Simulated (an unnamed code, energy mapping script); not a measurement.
**TiClO: J from the energies of magnetic orders**

How strongly do the moments of TiClO couple under PBE+U with a computed U? The plan is to run several orders and fit a Heisenberg model.

Program: the unnamed code. Level of theory: PBE with U on Ti d by linear response, ortho-atomic projectors; plane waves, U on orthogonalised atomic orbitals unless named otherwise, collinear spin, no spin–orbit coupling. Results are calculated unless marked as measured.

This is a report of a sequence of runs, with most program output left out.

The database entry behind the starting cell differs from later determinations by our own check (old inner coordinates), so it need not match the best structure at ambient conditions.

## (1) Starting point

The structure is orthorhombic, space group Pmmn (No. 59). The conventional cell has a = 3.380 Å, b = 3.790 Å, c = 8.030 Å, α = 90.00°, β = 90.00°, γ = 90.00°. Nearest to Ti lie 4 O at 1.95 to 2.26 Å and 2 Cl at 2.32 Å. Nearest to Cl lie 2 Ti at 2.32 Å. Nearest to O lie 4 Ti at 1.95 to 2.26 Å. Farther neighbours and most contacts between anions are not listed.

As a file:

```cif
data_structure
_symmetry_space_group_name_H-M 'Pmmn:1'
_symmetry_Int_Tables_number 59
_cell_length_a 3.3800
_cell_length_b 3.7900
_cell_length_c 8.0300
_cell_angle_alpha 90.000
_cell_angle_beta 90.000
_cell_angle_gamma 90.000
_cell_volume 102.87
loop_
_atom_site_label
_atom_site_type_symbol
_atom_site_symmetry_multiplicity
_atom_site_Wyckoff_symbol
_atom_site_fract_x
_atom_site_fract_y
_atom_site_fract_z
_atom_site_occupancy
Ti1 Ti 2 b 0.00000 0.50000 0.12200 1
Cl1 Cl 2 a 0.50000 0.50000 0.32000 1
O1 O 2 a 0.50000 0.50000 0.93500 1
```

With a computed U no number in the result is fitted to experiment, though U carries the errors of its own one-shot run.

## (2) U by linear response

A small shift of the shell's potential moves charge, once with all else frozen (χ₀) and once with the crystal screening it (χ); U is the difference of their inverses, taken as matrices. The response is summed over a mesh of wavevectors, so that a shifted site feels less of its own images.

The input, input.yaml:

```yaml
crystal:
  lattice:
    - [3.38, 0.0, 0.0]
    - [0.0, 3.79, 0.0]
    - [0.0, 0.0, 8.03]
  atoms:
    - { symbol: Ti, position: [0.0, 0.5, 0.122], spin: 1.0 }
    - { symbol: Ti, position: [0.5, 0.0, 0.878], spin: -1.0 }
    - { symbol: Cl, position: [0.5, 0.5, 0.32] }
    - { symbol: Cl, position: [0.0, 0.0, 0.68] }
    - { symbol: O, position: [0.5, 0.5, 0.935] }
    - { symbol: O, position: [0.0, 0.0, 0.065] }
magnetization:
  spin_polarized: true
kpoints:
  mp_grid: { grid: [8, 8, 4] }
hamiltonian:
  xc: pbe
  hubbard:
    sites: [{ species: Ti, l: d, u_eff: linear-response }]
    projectors: ortho-atomic
    lr: { qmesh: [2, 2, 1], qmesh_shift: [0.5, 0.5, 0.5] }
scf:
  occupations: { method: fermi_dirac, width: 0.05 }
output:
  eigenvalues: true
```

Started as:

```
$ dft run input.yaml --threads 4 --pin off --max-ram 14336MiB --backend cpu --events-out ev --progress --plain --runs-dir out
```

It took 2.6 min on 4 threads of Arm Neoverse V2, shared host; peak memory 2.4 GiB; 10 min of CPU time.

Bare and screened response, and U:

| site | electrons | χ₀ (1/eV) | χ (1/eV) | U (eV) |
| --- | --- | --- | --- | --- |
| Ti1 | 2.543 | -1.974 | -0.1697 | 5.40 |
| Ti2 | 2.543 | -1.974 | -0.1697 | 5.40 |

For Ti1 the on-site elements alone give 1/χ₀ − 1/χ = 5.39 eV, the inverses of the full matrices 5.40 eV, and the program reports 5.40 eV. The state, moments and gap printed next belong to the closing SCF at this U.

The mean over each element's sites is typed into the runs below, where the first set of runs used U = 3 eV on Ti d, ortho-atomic projectors.

## (3) One set of occupation matrices for all orders

A corrected shell can settle in several orbital fillings. One parallel run, with an occupation width a fifth wider than the orders use, therefore is to supply the occupation matrices. All orders start from them.

The input, input.yaml:

```yaml
crystal:
  lattice:
    - [3.38, 0.0, 0.0]
    - [0.0, 3.79, 0.0]
    - [0.0, 0.0, 8.03]
  atoms:
    - { symbol: Ti, position: [0.0, 0.5, 0.122], spin: 1.0 }
    - { symbol: Ti, position: [0.5, 0.0, 0.878], spin: 1.0 }
    - { symbol: Cl, position: [0.5, 0.5, 0.32] }
    - { symbol: Cl, position: [0.0, 0.0, 0.68] }
    - { symbol: O, position: [0.5, 0.5, 0.935] }
    - { symbol: O, position: [0.0, 0.0, 0.065] }
magnetization:
  spin_polarized: true
kpoints:
  mp_grid: { grid: [8, 7, 4] }
hamiltonian:
  xc: pbe
  hubbard:
    sites: [{ species: Ti, l: d, u_eff: 5.4 }]
    projectors: ortho-atomic
scf:
  occupations: { method: fermi_dirac, width: 0.06 }
output:
  eigenvalues: true
```

Wall time 44 s (4 threads); peak memory 1.5 GiB; 2.8 min of CPU time.

Read from the output:

- final state: ferromagnetic
- electrons in the corrected shells: 2.293, 2.293 e
- largest moment: 0.693 μB

## (4) Parallel start in cell A (6 atoms)

Each cell gets its own parallel run on the same mesh, so that most of the mesh error cancels in the differences.

input.yaml, the sections that differ from step 3:

```yaml
hamiltonian:
  xc: pbe
  hubbard:
    sites:
      - { species: Ti, l: d, u_eff: 5.4 }
      - { site: 0, l: d, u_eff: 5.4, starting_ns: [{ spin: up, occupation_matrix: ti1_major }, { spin: down, occupation_matrix: ti1_minor }] }
      - { site: 1, l: d, u_eff: 5.4, starting_ns: [{ spin: up, occupation_matrix: ti2_major }, { spin: down, occupation_matrix: ti2_minor }] }
    projectors: ortho-atomic
    occupation_matrices:
      ti1_major:
        matrix:
          - [0.834, 0.0, 0.0, -0.303, 0.0]
          - [0.0, 0.192, 0.0, 0.0, 0.0]
          - [0.0, 0.0, 0.112, 0.0, 0.0]
          - [-0.303, 0.0, 0.0, 0.41, 0.0]
          - [0.0, 0.0, 0.0, 0.0, 0.101]
      ti1_minor:
        matrix:
          - [0.084, 0.0, 0.0, 0.068, 0.0]
          - [0.0, 0.18, 0.0, 0.0, 0.0]
          - [0.0, 0.0, 0.1, 0.0, 0.0]
          - [0.068, 0.0, 0.0, 0.189, 0.0]
          - [0.0, 0.0, 0.0, 0.0, 0.091]
      ti2_major:
        matrix:
          - [0.834, 0.0, 0.0, -0.303, 0.0]
          - [0.0, 0.192, 0.0, 0.0, 0.0]
          - [0.0, 0.0, 0.112, 0.0, 0.0]
          - [-0.303, 0.0, 0.0, 0.41, 0.0]
          - [0.0, 0.0, 0.0, 0.0, 0.101]
      ti2_minor:
        matrix:
          - [0.084, 0.0, 0.0, 0.068, 0.0]
          - [0.0, 0.18, 0.0, 0.0, 0.0]
          - [0.0, 0.0, 0.1, 0.0, 0.0]
          - [0.068, 0.0, 0.0, 0.189, 0.0]
          - [0.0, 0.0, 0.0, 0.0, 0.091]
scf:
  occupations: { method: fermi_dirac, width: 0.05 }
# crystal, magnetization, kpoints, output: as in step 3
```

Wall time 8.3 s (4 threads); peak memory 0.65 GiB; 32 s of CPU time.

Spin moment in the sphere by atom:

| atom | spin moment in the sphere (μB) |
| --- | --- |
| Ti1 | 0.693 |
| Ti2 | 0.693 |
| Cl3 | 0.000 |
| Cl4 | 0.000 |
| O5 | -0.021 |
| O6 | -0.021 |

The run ends ferromagnetic.

## (5) Run 2 (compensated +−; cell A, 6 atoms)

This order reverses 4 of the 4 neighbours at 3.21 Å, 0 of the 2 neighbours at 3.38 Å and 0 of the 2 neighbours at 3.79 Å, counted for an average magnetic atom.

input.yaml: that of step 4 with these lines changed.

```diff
@@ -7,3 +7,3 @@
     - { symbol: Ti, position: [0.0, 0.5, 0.122], spin: 1.0 }
-    - { symbol: Ti, position: [0.5, 0.0, 0.878], spin: 1.0 }
+    - { symbol: Ti, position: [0.5, 0.0, 0.878], spin: -1.0 }
     - { symbol: Cl, position: [0.5, 0.5, 0.32] }
@@ -22,3 +22,3 @@
       - { site: 0, l: d, u_eff: 5.4, starting_ns: [{ spin: up, occupation_matrix: ti1_major }, { spin: down, occupation_matrix: ti1_minor }] }
-      - { site: 1, l: d, u_eff: 5.4, starting_ns: [{ spin: up, occupation_matrix: ti2_major }, { spin: down, occupation_matrix: ti2_minor }] }
+      - { site: 1, l: d, u_eff: 5.4, starting_ns: [{ spin: up, occupation_matrix: ti2_minor }, { spin: down, occupation_matrix: ti2_major }] }
     projectors: ortho-atomic
```

The job ended after 14 s (4 threads; peak memory 0.63 GiB; 56 s of CPU time).

Spin moment in the sphere by atom:

| atom | spin moment in the sphere (μB) |
| --- | --- |
| Ti1 | 0.691 |
| Ti2 | -0.692 |
| Cl3 | 0.001 |
| Cl4 | -0.001 |
| O5 | 0.026 |
| O6 | -0.026 |

The run ends antiferromagnetic, 0.25 meV a magnetic atom below the parallel order of its cell.

## (6) Order 3: parallel, cell B of 12 atoms

A new cell needs its own zero of energy.

input.yaml: that of step 5 with these lines changed.

```diff
@@ -2,12 +2,18 @@
   lattice:
-    - [3.38, 0.0, 0.0]
     - [0.0, 3.79, 0.0]
-    - [0.0, 0.0, 8.03]
+    - [6.76, 0.0, 0.0]
+    - [-3.38, 0.0, -8.03]
   atoms:
-    - { symbol: Ti, position: [0.0, 0.5, 0.122], spin: 1.0 }
-    - { symbol: Ti, position: [0.5, 0.0, 0.878], spin: -1.0 }
-    - { symbol: Cl, position: [0.5, 0.5, 0.32] }
-    - { symbol: Cl, position: [0.0, 0.0, 0.68] }
-    - { symbol: O, position: [0.5, 0.5, 0.935] }
-    - { symbol: O, position: [0.0, 0.0, 0.065] }
+    - { symbol: Ti, position: [0.5, 0.939, 0.878], spin: 1.0 }
+    - { symbol: Ti, position: [0.5, 0.439, 0.878], spin: 1.0 }
+    - { symbol: Ti, position: [0.0, 0.811, 0.122], spin: 1.0 }
+    - { symbol: Ti, position: [0.0, 0.311, 0.122], spin: 1.0 }
+    - { symbol: Cl, position: [0.5, 0.09, 0.68] }
+    - { symbol: Cl, position: [0.5, 0.59, 0.68] }
+    - { symbol: Cl, position: [0.0, 0.66, 0.32] }
+    - { symbol: Cl, position: [0.0, 0.16, 0.32] }
+    - { symbol: O, position: [0.5, 0.7825, 0.065] }
+    - { symbol: O, position: [0.5, 0.2825, 0.065] }
+    - { symbol: O, position: [0.0, 0.9675, 0.935] }
+    - { symbol: O, position: [0.0, 0.4675, 0.935] }
 magnetization:
@@ -15,3 +21,3 @@
 kpoints:
-  mp_grid: { grid: [8, 7, 4] }
+  mp_grid: { grid: [7, 4, 4] }
 hamiltonian:
@@ -22,3 +28,5 @@
       - { site: 0, l: d, u_eff: 5.4, starting_ns: [{ spin: up, occupation_matrix: ti1_major }, { spin: down, occupation_matrix: ti1_minor }] }
-      - { site: 1, l: d, u_eff: 5.4, starting_ns: [{ spin: up, occupation_matrix: ti2_minor }, { spin: down, occupation_matrix: ti2_major }] }
+      - { site: 1, l: d, u_eff: 5.4, starting_ns: [{ spin: up, occupation_matrix: ti1_major }, { spin: down, occupation_matrix: ti1_minor }] }
+      - { site: 2, l: d, u_eff: 5.4, starting_ns: [{ spin: up, occupation_matrix: ti2_major }, { spin: down, occupation_matrix: ti2_minor }] }
+      - { site: 3, l: d, u_eff: 5.4, starting_ns: [{ spin: up, occupation_matrix: ti2_major }, { spin: down, occupation_matrix: ti2_minor }] }
     projectors: ortho-atomic
```

The job ended after 17 s (4 threads; peak memory 1.1 GiB).

The run ends ferromagnetic. For each magnetic atom its energy differs from the parallel run of the first cell by 0.01 meV, an error that one common reference would have brought in.

## (7) Compensated +−+− start in cell B (12 atoms)

This order reverses 2 of the 4 neighbours at 3.21 Å, 2 of the 2 neighbours at 3.38 Å and 0 of the 2 neighbours at 3.79 Å, counted for an average magnetic atom.

input.yaml: that of step 6 with these lines changed.

```diff
@@ -7,5 +7,5 @@
     - { symbol: Ti, position: [0.5, 0.939, 0.878], spin: 1.0 }
-    - { symbol: Ti, position: [0.5, 0.439, 0.878], spin: 1.0 }
+    - { symbol: Ti, position: [0.5, 0.439, 0.878], spin: -1.0 }
     - { symbol: Ti, position: [0.0, 0.811, 0.122], spin: 1.0 }
-    - { symbol: Ti, position: [0.0, 0.311, 0.122], spin: 1.0 }
+    - { symbol: Ti, position: [0.0, 0.311, 0.122], spin: -1.0 }
     - { symbol: Cl, position: [0.5, 0.09, 0.68] }
@@ -28,5 +28,5 @@
       - { site: 0, l: d, u_eff: 5.4, starting_ns: [{ spin: up, occupation_matrix: ti1_major }, { spin: down, occupation_matrix: ti1_minor }] }
-      - { site: 1, l: d, u_eff: 5.4, starting_ns: [{ spin: up, occupation_matrix: ti1_major }, { spin: down, occupation_matrix: ti1_minor }] }
+      - { site: 1, l: d, u_eff: 5.4, starting_ns: [{ spin: up, occupation_matrix: ti1_minor }, { spin: down, occupation_matrix: ti1_major }] }
       - { site: 2, l: d, u_eff: 5.4, starting_ns: [{ spin: up, occupation_matrix: ti2_major }, { spin: down, occupation_matrix: ti2_minor }] }
-      - { site: 3, l: d, u_eff: 5.4, starting_ns: [{ spin: up, occupation_matrix: ti2_major }, { spin: down, occupation_matrix: ti2_minor }] }
+      - { site: 3, l: d, u_eff: 5.4, starting_ns: [{ spin: up, occupation_matrix: ti2_minor }, { spin: down, occupation_matrix: ti2_major }] }
     projectors: ortho-atomic
```

Run time: 16 s. Hardware: 4 threads; peak memory 1.2 GiB.

The run ends antiferromagnetic, 11.94 meV a magnetic atom below the parallel order of its cell.

## (8) Order 5: uncompensated +++−, cell B of 12 atoms

This order reverses 2 of the 4 neighbours at 3.21 Å, 1 of the 2 neighbours at 3.38 Å and 0 of the 2 neighbours at 3.79 Å, counted for an average magnetic atom.

input.yaml: that of step 7 with these lines changed.

```diff
@@ -7,3 +7,3 @@
     - { symbol: Ti, position: [0.5, 0.939, 0.878], spin: 1.0 }
-    - { symbol: Ti, position: [0.5, 0.439, 0.878], spin: -1.0 }
+    - { symbol: Ti, position: [0.5, 0.439, 0.878], spin: 1.0 }
     - { symbol: Ti, position: [0.0, 0.811, 0.122], spin: 1.0 }
@@ -28,3 +28,3 @@
       - { site: 0, l: d, u_eff: 5.4, starting_ns: [{ spin: up, occupation_matrix: ti1_major }, { spin: down, occupation_matrix: ti1_minor }] }
-      - { site: 1, l: d, u_eff: 5.4, starting_ns: [{ spin: up, occupation_matrix: ti1_minor }, { spin: down, occupation_matrix: ti1_major }] }
+      - { site: 1, l: d, u_eff: 5.4, starting_ns: [{ spin: up, occupation_matrix: ti1_major }, { spin: down, occupation_matrix: ti1_minor }] }
       - { site: 2, l: d, u_eff: 5.4, starting_ns: [{ spin: up, occupation_matrix: ti2_major }, { spin: down, occupation_matrix: ti2_minor }] }
```

Elapsed: 26 s, on 4 threads; peak memory 1 GiB.

The run ends ferrimagnetic, 6.04 meV a magnetic atom below the parallel order of its cell.

## (9) Parallel start in cell C (12 atoms)

This run holds the same structure in another cell (a 3.790 → 3.380 Å, b 6.760 → 7.580 Å, c 8.712 → 8.879 Å, α 112.8 → 115.3°).

input.yaml: that of step 8 with these lines changed.

```diff
@@ -2,18 +2,18 @@
   lattice:
-    - [0.0, 3.79, 0.0]
-    - [6.76, 0.0, 0.0]
-    - [-3.38, 0.0, -8.03]
+    - [-3.38, 0.0, 0.0]
+    - [0.0, -7.58, 0.0]
+    - [0.0, 3.79, 8.03]
   atoms:
+    - { symbol: Ti, position: [0.0, 0.311, 0.122], spin: 1.0 }
+    - { symbol: Ti, position: [0.0, 0.811, 0.122], spin: 1.0 }
     - { symbol: Ti, position: [0.5, 0.939, 0.878], spin: 1.0 }
     - { symbol: Ti, position: [0.5, 0.439, 0.878], spin: 1.0 }
-    - { symbol: Ti, position: [0.0, 0.811, 0.122], spin: 1.0 }
-    - { symbol: Ti, position: [0.0, 0.311, 0.122], spin: -1.0 }
-    - { symbol: Cl, position: [0.5, 0.09, 0.68] }
-    - { symbol: Cl, position: [0.5, 0.59, 0.68] }
-    - { symbol: Cl, position: [0.0, 0.66, 0.32] }
-    - { symbol: Cl, position: [0.0, 0.16, 0.32] }
-    - { symbol: O, position: [0.5, 0.7825, 0.065] }
-    - { symbol: O, position: [0.5, 0.2825, 0.065] }
-    - { symbol: O, position: [0.0, 0.9675, 0.935] }
-    - { symbol: O, position: [0.0, 0.4675, 0.935] }
+    - { symbol: Cl, position: [0.5, 0.41, 0.32] }
+    - { symbol: Cl, position: [0.5, 0.91, 0.32] }
+    - { symbol: Cl, position: [0.0, 0.84, 0.68] }
+    - { symbol: Cl, position: [0.0, 0.34, 0.68] }
+    - { symbol: O, position: [0.5, 0.7175, 0.935] }
+    - { symbol: O, position: [0.5, 0.2175, 0.935] }
+    - { symbol: O, position: [0.0, 0.5325, 0.065] }
+    - { symbol: O, position: [0.0, 0.0325, 0.065] }
 magnetization:
@@ -21,3 +21,3 @@
 kpoints:
-  mp_grid: { grid: [7, 4, 4] }
+  mp_grid: { grid: [8, 4, 4] }
 hamiltonian:
@@ -30,3 +30,3 @@
       - { site: 2, l: d, u_eff: 5.4, starting_ns: [{ spin: up, occupation_matrix: ti2_major }, { spin: down, occupation_matrix: ti2_minor }] }
-      - { site: 3, l: d, u_eff: 5.4, starting_ns: [{ spin: up, occupation_matrix: ti2_minor }, { spin: down, occupation_matrix: ti2_major }] }
+      - { site: 3, l: d, u_eff: 5.4, starting_ns: [{ spin: up, occupation_matrix: ti2_major }, { spin: down, occupation_matrix: ti2_minor }] }
     projectors: ortho-atomic
```

Elapsed: 24 s, on 4 threads; peak memory 1.3 GiB; 95 s of CPU time.

The run ends ferromagnetic. For each magnetic atom its energy differs from the parallel run of the first cell by 0.00 meV, an error that one common reference would have brought in.

(Part 1 of 2 ends here.)

[Logs and program files are shortened in this print: banners, set-up blocks, solver, clock and traceback lines can be left out without a mark of their own.]

[Logs are printed without paths, hosts, clocks, repeated set-up lines and the standing remarks that a program may print on its own settings, such as how far it seeks lower states.]

[Hosts, paths, dates, database ids (printed as entryN), source tags and the programs' standing remarks are cut or masked in the printed files.]

[Where a cell is said to come from a database of computed structures, the database is the Materials Project.]
